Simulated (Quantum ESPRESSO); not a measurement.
**CdF2: band edges, effective masses and transport**

Aim: where do the bands of CdF2 have their extrema, how heavy are electrons and holes, and what Seebeck coefficient follows?

Calculated with Quantum ESPRESSO 7.5; DFT LDA, scalar-relativistic, plane waves, GBRV ultrasoft pseudopotentials.

## (1) The starting structure

It takes space group Fm-3m (No. 225, cubic). The conventional cell has a = 5.388 Å, b = 5.388 Å, c = 5.388 Å, α = 90.00°, β = 90.00°, γ = 90.00°. Cd has 8 F at 2.33 Å nearest. F has 4 Cd at 2.33 Å nearest. Farther neighbours and most contacts between anions are not listed.

## (2) A first look on a coarse mesh

A cheap first run: it tells metal from semiconductor and sets the mesh and the occupations of what follows.

probe.in reads:

```
&control
   calculation = 'scf'
   prefix = 'x'
   outdir = './tmp'
   pseudo_dir = './pseudo'
   tprnfor = .true.
   tstress = .true.
   verbosity = 'high'
/
&system
   ibrav = 0
   nat = 3
   ntyp = 2
   ecutwfc = 45.0
   ecutrho = 270.0
   occupations = 'smearing'
   smearing = 'gaussian'
   degauss = 0.01
/
&electrons
   conv_thr = 1.0d-07
   mixing_beta = 0.7
   electron_maxstep = 100
/
ATOMIC_SPECIES
 Cd    112.4140  Cd.upf
 F      18.9984  F.upf
CELL_PARAMETERS angstrom
     0.000000000    2.694000000    2.694000000
     2.694000000    0.000000000    2.694000000
     2.694000000    2.694000000    0.000000000
ATOMIC_POSITIONS crystal
 Cd     0.000000000   0.000000000   0.000000000
 F      0.250000000   0.250000000   0.250000000
 F      0.750000000   0.750000000   0.750000000
K_POINTS automatic
 6 6 6 0 0 0
```

Started as:

```console
OMP_NUM_THREADS=1 mpirun -n 4 pw.x -nk 4 -in probe.in > probe.out
```

The log of the run:

```text
Program PWSCF v.7.5

     This program is part of the open-source Quantum ESPRESSO suite
     for quantum simulation of materials; please cite
         "P. Giannozzi et al., J. Phys.:Condens. Matter 21 395502 (2009);
         "P. Giannozzi et al., J. Phys.:Condens. Matter 29 465901 (2017);
         "P. Giannozzi et al., J. Chem. Phys. 152 154105 (2020);
     in publications or presentations arising from this work. More details at

     Message from routine setup:
     using ibrav=0 with symmetry is DISCOURAGED, use correct ibrav instead

     G-vector sticks info
     --------------------
     sticks:   dense  smooth     PW     G-vecs:    dense   smooth      PW
     Sum         955     649    199                19795    10849    1837

     Using Slab Decomposition

     bravais-lattice index     =            0
     lattice parameter (alat)  =       7.1997  a.u.
     unit-cell volume          =     263.8878 (a.u.)^3
     number of atoms/cell      =            3
     number of atomic types    =            2
     number of electrons       =        26.00
     number of Kohn-Sham states=           17
     kinetic-energy cutoff     =      45.0000  Ry
     charge density cutoff     =     270.0000  Ry
     scf convergence threshold =      1.0E-07
     mixing beta               =       0.7000
     number of iterations used =            8  plain     mixing
     Exchange-correlation=  SLA  PZ   NOGX NOGC
                           (   1   1   0   0   0   0   0)

     celldm(1)=   7.199651  celldm(2)=   0.000000  celldm(3)=   0.000000
     celldm(4)=   0.000000  celldm(5)=   0.000000  celldm(6)=   0.000000

     crystal axes: (cart. coord. in units of alat)
               a(1) = (   0.000000   0.707107   0.707107 )
               a(2) = (   0.707107   0.000000   0.707107 )
               a(3) = (   0.707107   0.707107   0.000000 )

     reciprocal axes: (cart. coord. in units 2 pi/alat)
               b(1) = ( -0.707107  0.707107  0.707107 )
               b(2) = (  0.707107 -0.707107  0.707107 )
               b(3) = (  0.707107  0.707107 -0.707107 )

     PseudoPot. # 1 for Cd read from file:
     ./pseudo/Cd.upf
     Pseudo is Ultrasoft + core correction, Zval = 12.0
     Using radial grid of  889 points,  6 beta functions with:
                l(1) =   0
                l(2) =   0
                l(3) =   1
                l(4) =   1
                l(5) =   2
                l(6) =   2
     Q(r) pseudized with  6 coefficients,  rinner =    1.000   1.000   1.000
                                                       1.000   1.000

     PseudoPot. # 2 for F  read from file:
     ./pseudo/F.upf
     Pseudo is Ultrasoft, Zval =  7.0
     Using radial grid of  799 points,  4 beta functions with:
                l(1) =   0
                l(2) =   0
                l(3) =   1
                l(4) =   1
     Q(r) pseudized with  8 coefficients,  rinner =    0.950   0.950   0.950

     atomic species   valence    mass     pseudopotential
     Cd               12.00   112.41400     Cd( 1.00)
     F                 7.00    18.99840     F ( 1.00)

     48 Sym. Ops., with inversion, found

                                    s                        frac. trans.

      isym =  1     identity

 cryst.   s( 1) = (     1          0          0      )
                  (     0          1          0      )
                  (     0          0          1      )

 cart.    s( 1) = (  1.0000000 -0.0000000  0.0000000 )
                  ( -0.0000000  1.0000000  0.0000000 )
                  ( -0.0000000  0.0000000  1.0000000 )

      isym =  2     180 deg rotation - cart. axis [0,0,1]

 cryst.   s( 2) = (     0          1         -1      )
                  (     1          0         -1      )
                  (     0          0         -1      )

 cart.    s( 2) = ( -1.0000000  0.0000000  0.0000000 )
                  (  0.0000000 -1.0000000  0.0000000 )
                  (  0.0000000 -0.0000000  1.0000000 )

      isym =  3     180 deg rotation - cart. axis [0,1,0]

 cryst.   s( 3) = (     0         -1          1      )
                  (     0         -1          0      )
                  (     1         -1          0      )

 cart.    s( 3) = ( -1.0000000 -0.0000000 -0.0000000 )
                  (  0.0000000  1.0000000 -0.0000000 )
                  (  0.0000000  0.0000000 -1.0000000 )

      isym =  4     180 deg rotation - cart. axis [1,0,0]

 cryst.   s( 4) = (    -1          0          0      )
                  (    -1          0          1      )
                  (    -1          1          0      )

 cart.    s( 4) = (  1.0000000  0.0000000 -0.0000000 )
                  ( -0.0000000 -1.0000000 -0.0000000 )
                  ( -0.0000000 -0.0000000 -1.0000000 )

      isym =  5     180 deg rotation - cart. axis [1,1,0]

 cryst.   s( 5) = (    -1          0          1      )
[...]
cart.    s( 5) = ( -0.0000000  1.0000000 -0.0000000 )
[...]
isym =  6     180 deg rotation - cart. axis [1,-1,0]

 cryst.   s( 6) = (     0         -1          0      )
[...]
cart.    s( 6) = (  0.0000000 -1.0000000 -0.0000000 )
[...]
isym =  7      90 deg rotation - cart. axis [0,0,-1]

 cryst.   s( 7) = (     0          1          0      )
[...]
cart.    s( 7) = (  0.0000000  1.0000000  0.0000000 )
[...]
isym =  8      90 deg rotation - cart. axis [0,0,1]

 cryst.   s( 8) = (     1          0         -1      )
[...]
cart.    s( 8) = ( -0.0000000 -1.0000000  0.0000000 )
[...]
isym =  9     180 deg rotation - cart. axis [1,0,1]

 cryst.   s( 9) = (    -1          1          0      )
[...]
cart.    s( 9) = (  0.0000000  0.0000000  1.0000000 )
[...]
isym = 10     180 deg rotation - cart. axis [-1,0,1]

 cryst.   s(10) = (     0          0         -1      )
[...]
cart.    s(10) = ( -0.0000000  0.0000000 -1.0000000 )
[...]
isym = 11      90 deg rotation - cart. axis [0,1,0]

 cryst.   s(11) = (     0          0          1      )
[...]
cart.    s(11) = ( -0.0000000 -0.0000000  1.0000000 )
[...]
isym = 12      90 deg rotation - cart. axis [0,-1,0]

 cryst.   s(12) = (     1         -1          0      )
[...]
cart.    s(12) = (  0.0000000 -0.0000000 -1.0000000 )
[...]
isym = 13     180 deg rotation - cart. axis [0,1,1]

[...]
1.9633   2.4240   2.4240   3.9808   3.9808  11.2526  13.1120  18.4547
    18.4547

     occupation numbers
     1.0000   1.0000   1.0000   1.0000   1.0000   1.0000   1.0000   1.0000
     1.0000   1.0000   1.0000   1.0000   1.0000   0.0000   0.0000   0.0000
     0.0000

          k = 0.2357 0.0000-0.0000 (  1335 PWs)   bands (ev):

[...]
17.0843

     occupation numbers
[...]
0.0000

          k = 0.3536 0.1179-0.1179 (  1338 PWs)   bands (ev):

[...]
17.7007

     occupation numbers
[...]
0.0000

          k =-0.2357-0.4714 0.4714 (  1348 PWs)   bands (ev):

[...]
18.3597

     occupation numbers
[...]
0.0000

          k =-0.1179-0.3536 0.3536 (  1347 PWs)   bands (ev):

[...]
18.4311

     occupation numbers
[...]
0.0000

          k = 0.0000-0.2357 0.2357 (  1354 PWs)   bands (ev):

[...]
occupation numbers
[...]
k = 0.4714 0.0000-0.0000 (  1347 PWs)   bands (ev):

[...]
occupation numbers
[...]
k =-0.1179-0.5893 0.5893 (  1343 PWs)   bands (ev):

[...]
occupation numbers
[...]
k =-0.0000-0.4714 0.4714 (  1316 PWs)   bands (ev):

[...]
occupation numbers
[...]
k =-0.7071 0.0000 0.0000 (  1362 PWs)   bands (ev):

[...]
18.2455

     occupation numbers
[...]
0.0000

          k =-0.2357-0.4714 0.7071 (  1348 PWs)   bands (ev):

[...]
17.6509

     occupation numbers
[...]
0.0000

          k =-0.1179-0.3536 0.5893 (  1338 PWs)   bands (ev):

   -15.5077 -15.4898  -0.7424  -0.5171  -0.1696  -0.0591   0.0990   0.8430
     1.8951   2.5698   2.8155   3.7999   4.2292  11.8478  14.2801  16.3132
    17.1472

     occupation numbers
     1.0000   1.0000   1.0000   1.0000   1.0000   1.0000   1.0000   1.0000
     1.0000   1.0000   1.0000   1.0000   1.0000   0.0000   0.0000   0.0000
     0.0000

          k =-0.7071 0.2357 0.0000 (  1336 PWs)   bands (ev):

   -15.5644 -15.4185  -0.8485  -0.2416  -0.1823  -0.1344   0.0438   0.8531
     1.6711   2.0770   3.4847   3.7259   4.3302  12.1087  14.6776  15.5025
    16.8251

     occupation numbers
     1.0000   1.0000   1.0000   1.0000   1.0000   1.0000   1.0000   1.0000
     1.0000   1.0000   1.0000   1.0000   1.0000   0.0000   0.0000   0.0000
     0.0000

     the Fermi energy is     5.8737 ev

!    total energy              =    -211.79043244 Ry
     estimated scf accuracy    <          3.0E-10 Ry
     smearing contrib. (-TS)   =      -0.00000000 Ry
     internal energy E=F+TS    =    -211.79043244 Ry

     The total energy is F=E-TS. E is the sum of the following terms:
     one-electron contribution =     -60.17899443 Ry
     hartree contribution      =      51.65878128 Ry
     xc contribution           =     -57.34568164 Ry
     ewald contribution        =    -145.92453765 Ry

     convergence has been achieved in   7 iterations

     negative rho (up, down):  2.093E-02 0.000E+00

     Forces acting on atoms (cartesian axes, Ry/au):

     atom    1 type  1   force =     0.00000000    0.00000000   -0.00000000
     atom    2 type  2   force =    -0.00000000   -0.00000000   -0.00000000
     atom    3 type  2   force =     0.00000000    0.00000000    0.00000000
     The non-local contrib.  to forces
     atom    1 type  1   force =     0.00000000   -0.00000000   -0.00000000
     atom    2 type  2   force =    -0.00000000    0.00000000    0.00000000
     atom    3 type  2   force =    -0.00000000   -0.00000000    0.00000000
     The ionic contribution  to forces
     atom    1 type  1   force =    -0.00000000   -0.00000000   -0.00000000
     atom    2 type  2   force =     0.00000000    0.00000000   -0.00000000
     atom    3 type  2   force =    -0.00000000    0.00000000   -0.00000000
     The local contribution  to forces
     atom    1 type  1   force =    -0.00000000    0.00000000   -0.00000000
     atom    2 type  2   force =     0.00000000    0.00000000    0.00000000
     atom    3 type  2   force =     0.00000000    0.00000000    0.00000000
     The core correction contribution to forces
     atom    1 type  1   force =    -0.00000000   -0.00000000   -0.00000000
     atom    2 type  2   force =     0.00000000    0.00000000    0.00000000
     atom    3 type  2   force =     0.00000000    0.00000000    0.00000000
     The Hubbard contrib.    to forces
     atom    1 type  1   force =     0.00000000    0.00000000    0.00000000
     atom    2 type  2   force =     0.00000000    0.00000000    0.00000000
     atom    3 type  2   force =     0.00000000    0.00000000    0.00000000
     The SCF correction term to forces
     atom    1 type  1   force =    -0.00000000    0.00000000    0.00000000
     atom    2 type  2   force =    -0.00000000    0.00000000    0.00000000
     atom    3 type  2   force =     0.00000000   -0.00000000   -0.00000000

     Total force =     0.000000     Total SCF correction =     0.000000

     Computing stress (Cartesian axis) and pressure

     negative rho (up, down):  2.093E-02 0.000E+00
          total   stress  (Ry/bohr**3)                   (kbar)     P=      -50.86
  -0.00034571  -0.00000000  -0.00000000          -50.86       -0.00       -0.00
  -0.00000000  -0.00034571  -0.00000000           -0.00      -50.86       -0.00
  -0.00000000  -0.00000000  -0.00034571           -0.00       -0.00      -50.86

     kinetic stress (kbar)  23615.93      0.00      0.00
                                0.00  23615.93      0.00
                                0.00      0.00  23615.93

     local   stress (kbar)   1817.11      0.00      0.00
                                0.00   1817.11      0.00
                                0.00      0.00   1817.11

     nonloc. stress (kbar)   -904.22      0.00     -0.00
                                0.00   -904.22     -0.00
                               -0.00     -0.00   -904.22

     hartree stress (kbar)   9599.12      0.00     -0.00
                                0.00   9599.12      0.00
                               -0.00      0.00   9599.12

     exc-cor stress (kbar)   6629.09      0.00      0.00
                                0.00   6629.09      0.00
                                0.00      0.00   6629.09

     corecor stress (kbar) -13692.53     -0.00     -0.00
                               -0.00 -13692.53      0.00
                               -0.00      0.00 -13692.53

     ewald   stress (kbar) -27115.36      0.00      0.00
                                0.00 -27115.36      0.00
                                0.00      0.00 -27115.36

     hubbard stress (kbar)      0.00      0.00      0.00
                                0.00      0.00      0.00
                                0.00      0.00      0.00

     DFT-D   stress (kbar)      0.00      0.00      0.00
[...]
XDM     stress (kbar)      0.00      0.00      0.00
[...]
dft-nl  stress (kbar)      0.00      0.00      0.00
                                0.00      0.00      0.00
                                0.00      0.00      0.00

     TS-vdW  stress (kbar)      0.00      0.00      0.00
                                0.00      0.00      0.00
                                0.00      0.00      0.00

     MDB     stress (kbar)      0.00      0.00      0.00
                                0.00      0.00      0.00
                                0.00      0.00      0.00

     3D-RISM stress (kbar)      0.00      0.00      0.00
                                0.00      0.00      0.00
                                0.00      0.00      0.00

     Writing all to output data dir ./tmp/x.save/ :
     XML data file, charge density, pseudopotentials, collected wavefunctions

   JOB DONE.
```

Wall time 2 s (4 MPI ranks of Arm Neoverse V2, shared host); peak memory 0.08 GiB; 7.6 s of CPU time.

Numbers from this step:

```
free energy                  : -2881.5556 eV
energy per atom              : -960.5185 eV
volume per atom              : 13.03 Å³
pressure                     : -5.086 GPa
gap on the ground-state mesh : 2.776 eV
```

The cell starts stretched (-5.1 GPa), and the mesh shows a gap of 2.78 eV.

(Continued in part 2 of 6.)

[Launcher and loader lines and one remark on files are left out of these logs.]

[Logs are printed without paths, hosts, clocks, repeated set-up lines and the standing remarks that a program may print on its own settings, such as how far it seeks lower states.]

[Hosts, paths, dates, database ids (printed as entryN), source tags and the programs' standing remarks are cut or masked in the printed files.]
